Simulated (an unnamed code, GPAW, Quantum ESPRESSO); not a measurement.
# Simulated XPS, UPS and emission spectra of NbP, part 6 of 9

Aim: the valence spectrum of NbP from He I to hard X-rays, and which orbitals make each feature.

unnamed code, Quantum ESPRESSO 7.5 and GPAW 26.7.0; DFT, PBE, plane-wave PAW, default files, scalar-relativistic (the session's first sound run).

So far. Step 3 (With spin–orbit coupling): Of the bands kept, 3 cross the Fermi level on this path (spinor bands, one electron each). Step 6 (The same cell in Quantum ESPRESSO): The run ends at a pressure of -1.36 GPa, with forces up to 0.012 eV/Å.

**9. Quantum ESPRESSO: bands**

Level of this step: DFT, PBE, plane waves, ultrasoft GBRV pseudopotentials, scalar-relativistic (Quantum ESPRESSO).

The bands are solved at chosen points on the fixed potential.

bands.in

```
&control
  calculation = 'bands'
  prefix = 'pes'
  outdir = './tmp'
  pseudo_dir = './pp'
  verbosity = 'high'
/
&system
  ibrav = 0
  nat = 4
  ntyp = 2
  ecutwfc = 40.0
  ecutrho = 200.0
  occupations = 'smearing'
  nbnd = 30
  smearing = 'fd'
  degauss = 0.00147
/
&electrons
  conv_thr = 4e-09
  mixing_beta = 0.5
  electron_maxstep = 120
  diago_full_acc = .true.
/
ATOMIC_SPECIES
Nb 92.9064 nb_pbe_v1.uspp.F.UPF
P 30.9738 p_pbe_v1.5.uspp.F.UPF
CELL_PARAMETERS angstrom
 -1.674923254 1.674923254 5.740108176
 1.674923254 -1.674923254 5.740108176
 1.674923254 1.674923254 -5.740108176
ATOMIC_POSITIONS crystal
Nb 0.249880800 0.749880800 0.500000000
Nb 0.499880800 0.499880800 0.000000000
P 0.832747770 0.332747770 0.500000000
P 0.082747770 0.082747770 0.000000000
K_POINTS crystal
94
 0.00000000 0.00000000 0.00000000 1
 0.00000000 0.00000000 0.05000000 1
 0.00000000 0.00000000 0.10000000 1
 0.00000000 0.00000000 0.15000000 1
 0.00000000 0.00000000 0.20000000 1
 0.00000000 0.00000000 0.25000000 1
 ! [... 86 more points ...]
 0.50000000 0.50000000 -0.45425720 1
 0.50000000 0.50000000 -0.50000000 1
```

Command:

```bash
$ OMP_NUM_THREADS=1 mpirun -n 4 pw.x -nk 4 -in bands.in > bands.out
```

The log of the run:

```text
[banner, memory and clock lines left out]
Program PWSCF v.7.5 starts

          URL

     Atomic positions and unit cell read from directory:
     ./tmp/pes.save/

     Message from routine setup:
     using ibrav=0 with symmetry is DISCOURAGED, use correct ibrav instead

     G-vector sticks info

     bravais-lattice index     =            0
     lattice parameter (alat)  =      11.7345  a.u.
     unit-cell volume          =     434.6768 (a.u.)^3
     number of atoms/cell      =            4
     number of atomic types    =            2
     number of electrons       =        36.00
     number of Kohn-Sham states=           30
     kinetic-energy cutoff     =      40.0000  Ry
     charge density cutoff     =     200.0000  Ry
     Exchange-correlation=  SLA  PW   PBX  PBC
                           (   1   4   3   4   0   0   0)

     celldm(1)=  11.734511  celldm(2)=   0.000000  celldm(3)=   0.000000
     celldm(4)=   0.000000  celldm(5)=   0.000000  celldm(6)=   0.000000

     crystal axes: (cart. coord. in units of alat)
               a(1) = (  -0.269730   0.269730   0.924387 )
               a(2) = (   0.269730  -0.269730   0.924387 )
               a(3) = (   0.269730   0.269730  -0.924387 )

     reciprocal axes: (cart. coord. in units 2 pi/alat)
               b(1) = ( -0.000000  1.853708  0.540899 )
               b(2) = (  1.853708 -0.000000  0.540899 )
               b(3) = (  1.853708  1.853708  0.000000 )

     PseudoPot. # 1 for Nb read from file:
     ./pp/nb_pbe_v1.uspp.F.UPF
     Pseudo is Ultrasoft + core correction, Zval = 13.0
     Generated by new atomic code, or converted to UPF format
     Using radial grid of  887 points,  6 beta functions with:
                l(1) =   0
                l(2) =   0
                l(3) =   1
                l(4) =   1
                l(5) =   2
                l(6) =   2
     Q(r) pseudized with  6 coefficients,  rinner =    1.000   1.000   1.000
                                                       1.000   1.000

     PseudoPot. # 2 for P  read from file:
     ./pp/p_pbe_v1.5.uspp.F.UPF
     Pseudo is Ultrasoft + core correction, Zval =  5.0
     Generated by new atomic code, or converted to UPF format
     Using radial grid of  903 points,  6 beta functions with:
                l(1) =   0
                l(2) =   0
                l(3) =   1
                l(4) =   1
                l(5) =   2
                l(6) =   2
     Q(r) pseudized with  8 coefficients,  rinner =    1.300   1.300   1.300
                                                       1.300   1.300

     atomic species   valence    mass     pseudopotential
     Nb               13.00    92.90640     Nb( 1.00)
     P                 5.00    30.97380     P ( 1.00)

      8 Sym. Ops. (no inversion) found ( 4 have fractional translation)

                                    s                        frac. trans.

      isym =  1     identity

 cryst.   s( 1) = (     1          0          0      )
                  (     0          1          0      )
                  (     0          0          1      )

 cart.    s( 1) = (  1.0000000 -0.0000000  0.0000000 )
                  ( -0.0000000  1.0000000 -0.0000000 )
                  ( -0.0000000  0.0000000  1.0000000 )

      isym =  2     180 deg rotation - cart. axis [0,0,1]

 cryst.   s( 2) = (     0          1          0      )
                  (     1          0          0      )
                  (    -1         -1         -1      )

 cart.    s( 2) = ( -1.0000000  0.0000000  0.0000000 )
                  (  0.0000000 -1.0000000 -0.0000000 )
                  ( -0.0000000 -0.0000000  1.0000000 )

      isym =  3      90 deg rotation - cart. axis [0,0,-1]

 cryst.   s( 3) = (     1          1          1      )    f =(  0.2500000 )
                  (     0          0         -1      )       ( -0.2500000 )
                  (    -1          0          0      )       (  0.5000000 )

 cart.    s( 3) = (  0.0000000  1.0000000  0.0000000 )    f =( -0.0000000 )
                  ( -1.0000000 -0.0000000 -0.0000000 )       (  0.2697297 )
                  ( -0.0000000  0.0000000  1.0000000 )       ( -0.4621936 )

      isym =  4      90 deg rotation - cart. axis [0,0,1]

 cryst.   s( 4) = (     0          0         -1      )    f =(  0.2500000 )
                  (     1          1          1      )       ( -0.2500000 )
                  (     0         -1          0      )       (  0.5000000 )

 cart.    s( 4) = ( -0.0000000 -1.0000000  0.0000000 )    f =( -0.0000000 )
                  (  1.0000000 -0.0000000 -0.0000000 )       (  0.2697297 )
                  (  0.0000000 -0.0000000  1.0000000 )       ( -0.4621936 )

      isym =  5     inv. 180 deg rotation - cart. axis [0,1,0]

 cryst.   s( 5) = (     0          0         -1      )
                  (     1          1          1      )
                  (    -1          0          0      )

 cart.    s( 5) = (  1.0000000  0.0000000  0.0000000 )
                  ( -0.0000000 -1.0000000 -0.0000000 )
                  (  0.0000000 -0.0000000  1.0000000 )

      isym =  6     inv. 180 deg rotation - cart. axis [1,0,0]

 cryst.   s( 6) = (     1          1          1      )
                  (     0          0         -1      )
                  (     0         -1          0      )

 cart.    s( 6) = ( -1.0000000 -0.0000000  0.0000000 )
                  ( -0.0000000  1.0000000 -0.0000000 )
                  ( -0.0000000  0.0000000  1.0000000 )

      isym =  7     inv. 180 deg rotation - cart. axis [1,1,0]

 cryst.   s( 7) = (     1          0          0      )    f =(  0.2500000 )
                  (     0          1          0      )       ( -0.2500000 )
                  (    -1         -1         -1      )       (  0.5000000 )

 cart.    s( 7) = (  0.0000000 -1.0000000  0.0000000 )    f =( -0.0000000 )
                  ( -1.0000000  0.0000000 -0.0000000 )       (  0.2697297 )
                  ( -0.0000000 -0.0000000  1.0000000 )       ( -0.4621936 )

      isym =  8     inv. 180 deg rotation - cart. axis [1,-1,0]

 cryst.   s( 8) = (     0          1          0      )    f =(  0.2500000 )
                  (     1          0          0      )       ( -0.2500000 )
                  (     0          0          1      )       (  0.5000000 )

 cart.    s( 8) = ( -0.0000000  1.0000000  0.0000000 )    f =( -0.0000000 )
                  (  1.0000000 -0.0000000 -0.0000000 )       (  0.2697297 )
                  (  0.0000000 -0.0000000  1.0000000 )       ( -0.4621936 )

   Cartesian axes

     site n.     atom                  positions (alat units)
         1        Nb     tau(   1) = (   0.2697297   0.0000000   0.4619732  )
         2        Nb     tau(   2) = (  -0.0000000   0.0000000   0.9241669  )
[...]
18.9913  18.9913  20.8399  21.1461  23.4632  25.0561

          k = 0.0927 0.0927 0.0000 (  1857 PWs)   bands (ev):

   -40.0226 -39.9863 -16.2850 -16.0999 -16.0982 -15.9580 -15.9558 -15.9077
     2.2861   4.6343   8.8109  11.8015  12.6394  12.7203  12.7653  13.1144
    13.5647  13.6536  15.6495  16.3607  17.5560  17.8544  18.2046  18.4617
    18.9405  19.1809  21.0406  21.5153  23.3806  24.8893

          k = 0.1854 0.1854 0.0000 (  1857 PWs)   bands (ev):

   -40.0195 -39.9846 -16.2751 -16.1198 -16.1129 -15.9776 -15.9706 -15.9062
     2.4837   4.6946   8.9263  11.5187  12.4398  12.5209  12.5613  13.0613
    13.7058  13.8389  15.3968  15.9407  17.5590  17.6340  18.4867  18.6787
    18.8994  19.5927  21.5900  22.3955  23.1335  24.5017

          k = 0.2781 0.2781 0.0000 (  1853 PWs)   bands (ev):

   -40.0145 -39.9819 -16.2611 -16.1498 -16.1340 -16.0054 -15.9930 -15.9069
     2.7925   4.7725   9.1403  11.1073  11.8803  12.2224  12.3294  13.1769
    13.9644  14.0504  15.2715  15.4474  17.2705  17.8152  18.7921  18.9249
    18.9252  20.0486  22.3647  22.8770  23.4713  24.0786

          k = 0.3707 0.3707 0.0000 (  1857 PWs)   bands (ev):

   -40.0083 -39.9788 -16.2487 -16.1861 -16.1546 -16.0378 -16.0200 -15.9107
     3.1805   4.8449   9.4439  10.6064  11.2903  11.9635  12.0579  13.1913
    14.1308  14.2590  15.0823  15.5310  17.0052  18.0246  18.9529  19.0982
    19.1946  20.4374  22.6832  23.2842  23.5761  24.5656

          k = 0.4634 0.4634 0.0000 (  1851 PWs)   bands (ev):

   -40.0011 -39.9754 -16.2499 -16.2245 -16.1622 -16.0714 -16.0471 -15.9179
[...]
19.4610  20.7191  22.5049  22.9283  24.1303  24.4474

          k = 0.5561 0.5561 0.0000 (  1851 PWs)   bands (ev):

[...]
19.7613  20.9127  21.9477  22.1743  23.8202  24.8678

          k = 0.6488 0.6488 0.0000 (  1837 PWs)   bands (ev):

[...]
20.1529  20.9757  21.0678  21.8523  23.1002  24.5611

          k = 0.7415 0.7415 0.0000 (  1849 PWs)   bands (ev):

[...]
20.2092  20.7668  21.2258  21.6735  22.5197  24.1053

          k = 0.8342 0.8342 0.0000 (  1853 PWs)   bands (ev):

[...]
20.1815  21.1654  21.3279  21.6815  22.3329  23.2697

          k = 0.9269 0.9269 0.0000 (  1842 PWs)   bands (ev):

[...]
20.6762  20.6762  21.6446  21.6446  22.7569  22.7569

          k = 0.9269 0.9269 0.0270 (  1838 PWs)   bands (ev):

[...]
20.6766  20.6766  21.6456  21.6456  22.7395  22.7395

          k = 0.9269 0.9269 0.0541 (  1840 PWs)   bands (ev):

[...]
20.6779  20.6779  21.6486  21.6486  22.6951  22.6951

          k = 0.9269 0.9269 0.0811 (  1844 PWs)   bands (ev):

[...]
20.6800  20.6800  21.6534  21.6534  22.6374  22.6374

          k = 0.9269 0.9269 0.1082 (  1834 PWs)   bands (ev):

[...]
20.6825  20.6825  21.6598  21.6598  22.5761  22.5761

          k = 0.9269 0.9269 0.1352 (  1844 PWs)   bands (ev):

[...]
20.6854  20.6854  21.6674  21.6674  22.5170  22.5170

[...]
k = 0.9269-0.0000 0.2704 (  1862 PWs)   bands (ev):

[...]
k = 0.8342-0.0000 0.2434 (  1863 PWs)   bands (ev):

[...]
k = 0.7415-0.0000 0.2164 (  1868 PWs)   bands (ev):

[...]
k = 0.6488-0.0000 0.1893 (  1857 PWs)   bands (ev):

[...]
k = 0.5561-0.0000 0.1623 (  1864 PWs)   bands (ev):

[...]
k = 0.4634-0.0000 0.1352 (  1863 PWs)   bands (ev):

[...]
k = 0.3707-0.0000 0.1082 (  1857 PWs)   bands (ev):

[...]
k = 0.2781-0.0000 0.0811 (  1849 PWs)   bands (ev):

[...]
k = 0.1854-0.0000 0.0541 (  1859 PWs)   bands (ev):

[...]
k = 0.0927-0.0000 0.0270 (  1853 PWs)   bands (ev):

[...]
k =-0.0000-0.0000 0.1623 (  1846 PWs)   bands (ev):

[...]
k =-0.0000-0.0000 0.3245 (  1866 PWs)   bands (ev):

[...]
k =-0.0000-0.0000 0.3786 (  1854 PWs)   bands (ev):

[...]
k = 0.0848-0.0000 0.5409 (  1848 PWs)   bands (ev):

[...]
k = 0.1696-0.0000 0.5409 (  1866 PWs)   bands (ev):

[...]
k = 0.2544-0.0000 0.5409 (  1868 PWs)   bands (ev):

[...]
k = 0.4240-0.0000 0.5409 (  1880 PWs)   bands (ev):

[...]
k = 0.5088-0.0000 0.5409 (  1870 PWs)   bands (ev):

[...]
k = 0.5936-0.0000 0.5409 (  1866 PWs)   bands (ev):

[...]
k = 0.7631-0.0000 0.5409 (  1864 PWs)   bands (ev):

[...]
k = 0.8479-0.0000 0.5409 (  1858 PWs)   bands (ev):

[...]
k = 0.8046-0.0000 0.0000 (  1872 PWs)   bands (ev):

[...]
k = 0.6035-0.0000 0.0000 (  1855 PWs)   bands (ev):

[...]
k = 0.4023-0.0000 0.0000 (  1857 PWs)   bands (ev):

[...]
k = 0.3017-0.0000 0.0000 (  1849 PWs)   bands (ev):

[...]
k = 0.2012-0.0000 0.0000 (  1861 PWs)   bands (ev):

[...]
k = 0.1006-0.0000 0.0000 (  1855 PWs)   bands (ev):

[...]
k = 0.9347 0.9190-0.0000 (  1840 PWs)   bands (ev):

[...]
k = 0.9426 0.9111-0.0000 (  1840 PWs)   bands (ev):

[...]
k = 0.9505 0.9032-0.0000 (  1840 PWs)   bands (ev):

[...]
k = 0.9584 0.8953-0.0000 (  1840 PWs)   bands (ev):

[...]
k = 0.9663 0.8874-0.0000 (  1848 PWs)   bands (ev):

[...]
k = 0.9742 0.8795-0.0000 (  1844 PWs)   bands (ev):

[...]
k = 0.9821 0.8716-0.0000 (  1848 PWs)   bands (ev):

[...]
k = 0.9900 0.8637-0.0000 (  1848 PWs)   bands (ev):

[...]
k = 1.0058 0.8479-0.0000 (  1850 PWs)   bands (ev):

[...]
k = 0.5936 0.5936 0.5409 (  1840 PWs)   bands (ev):

[...]
20.2180  20.2180  21.8957  21.8957  23.9213  23.9213

          k = 0.5088 0.5088 0.5409 (  1862 PWs)   bands (ev):

[...]
19.9973  19.9973  22.0293  22.0293  24.1901  24.1901

          k = 0.4240 0.4240 0.5409 (  1860 PWs)   bands (ev):

[...]
19.8971  19.8971  22.2044  22.2044  24.1281  24.1281

          k = 0.3392 0.3392 0.5409 (  1862 PWs)   bands (ev):

[...]
19.8038  19.8038  22.4220  22.4220  23.8469  23.8469

          k = 0.2544 0.2544 0.5409 (  1872 PWs)   bands (ev):

[...]
19.6897  19.6897  22.4736  22.4736  23.6357  23.6357

          k = 0.1696 0.1696 0.5409 (  1856 PWs)   bands (ev):

[...]
3.3648   3.3648  10.8696  10.8696  11.7601  11.7601  12.5864  12.5864
    14.0621  14.0621  16.3683  16.3683  16.9985  16.9985  18.5316  18.5316
    19.6021  19.6021  22.2080  22.2080  23.5915  23.5915

          k = 0.0848 0.0848 0.5409 (  1852 PWs)   bands (ev):

   -40.0046 -40.0046 -16.1157 -16.1157 -16.0913 -16.0913 -15.9465 -15.9465
     3.2378   3.2378  10.8972  10.8972  12.0138  12.0138  12.4690  12.4690
    14.2930  14.2930  16.1859  16.1859  17.1560  17.1560  18.4991  18.4991
    19.5827  19.5827  21.8667  21.8667  23.4824  23.4824

          k = 0.0000 0.0000 0.5409 (  1850 PWs)   bands (ev):

   -40.0053 -40.0053 -16.1019 -16.1019 -16.1009 -16.1009 -15.9423 -15.9423
     3.1939   3.1939  10.9081  10.9081  12.2347  12.2347  12.2782  12.2782
    14.4003  14.4003  16.1182  16.1182  17.2236  17.2236  18.4842  18.4842
    19.5955  19.5955  21.7112  21.7112  23.4040  23.4040

     XML data file, pseudopotentials, collected wavefunctions

[... further rows ...]
```

Electronic bands along the path, in eV, zero at the Fermi level; # counts the bands kept:

```csv
point,#7,#8,#9,#10,#11,#12,#13,#14
Γ,-2.12,-1.71,-1.35,-1.35,0.83,1.59,2.64,3.13
halfway,-3.12,-1.96,-0.69,-0.59,0.15,1.16,1.91,3.29
X,-2.85,-2.85,-0.43,-0.43,2.95,2.95,3.05,3.05
halfway,-2.87,-2.87,-0.42,-0.42,2.96,2.96,3.04,3.04
P,-2.89,-2.89,-0.41,-0.41,2.96,2.96,3.03,3.03
halfway,-2.77,-2.56,-0.88,-0.76,1.19,2.46,2.80,3.12
N,-2.31,-1.87,-1.50,-0.13,0.08,1.30,2.43,2.63
halfway,-1.81,-1.80,-1.62,-0.57,0.29,1.10,1.63,2.50
Γ,-2.12,-1.71,-1.35,-1.35,0.83,1.59,2.64,3.13
halfway,-2.41,-2.08,-0.91,-0.91,0.93,1.47,2.68,2.68
M,-2.65,-2.65,-0.53,-0.53,1.19,1.19,2.29,2.29
halfway,-2.61,-1.91,-1.57,0.04,0.31,1.22,2.10,2.68
S,-2.29,-2.18,-1.46,-0.14,0.12,1.62,2.38,2.67
jump to S0,-2.29,-2.18,-1.46,-0.14,0.12,1.62,2.38,2.67
halfway,-1.82,-1.61,-1.53,-0.69,0.32,0.97,1.64,2.50
Γ,-2.12,-1.71,-1.35,-1.35,0.83,1.59,2.64,3.13
jump to X,-2.85,-2.85,-0.43,-0.43,2.95,2.95,3.05,3.05
halfway,-2.84,-2.84,-0.44,-0.44,2.88,2.88,3.09,3.09
R,-2.82,-2.82,-0.47,-0.47,2.74,2.74,3.12,3.12
jump to G,-2.82,-2.82,-0.47,-0.47,2.74,2.74,3.12,3.12
halfway,-2.68,-2.68,-0.99,-0.99,1.67,1.67,2.33,2.33
M,-2.65,-2.65,-0.53,-0.53,1.19,1.19,2.29,2.29
```

Of the bands kept, 2 cross the Fermi level on this path.

(Continued in part 7 of 9.)

[Logs are printed without paths, hosts, clocks, repeated set-up lines and the standing remarks that a program may print on its own settings, such as how far it seeks lower states.]

[Hosts, paths, dates, database ids (printed as entryN), source tags and the programs' standing remarks are cut or masked in the printed files.]

[Maps of the electrostatic potential energy from the unnamed code leave out the sawtooth potential of an applied field or a dipole correction, so their vacuum need not be flat; work functions include it.]

[Peak lists hold at most the 14 tallest peaks of each spectrum; further lines can be left out.]
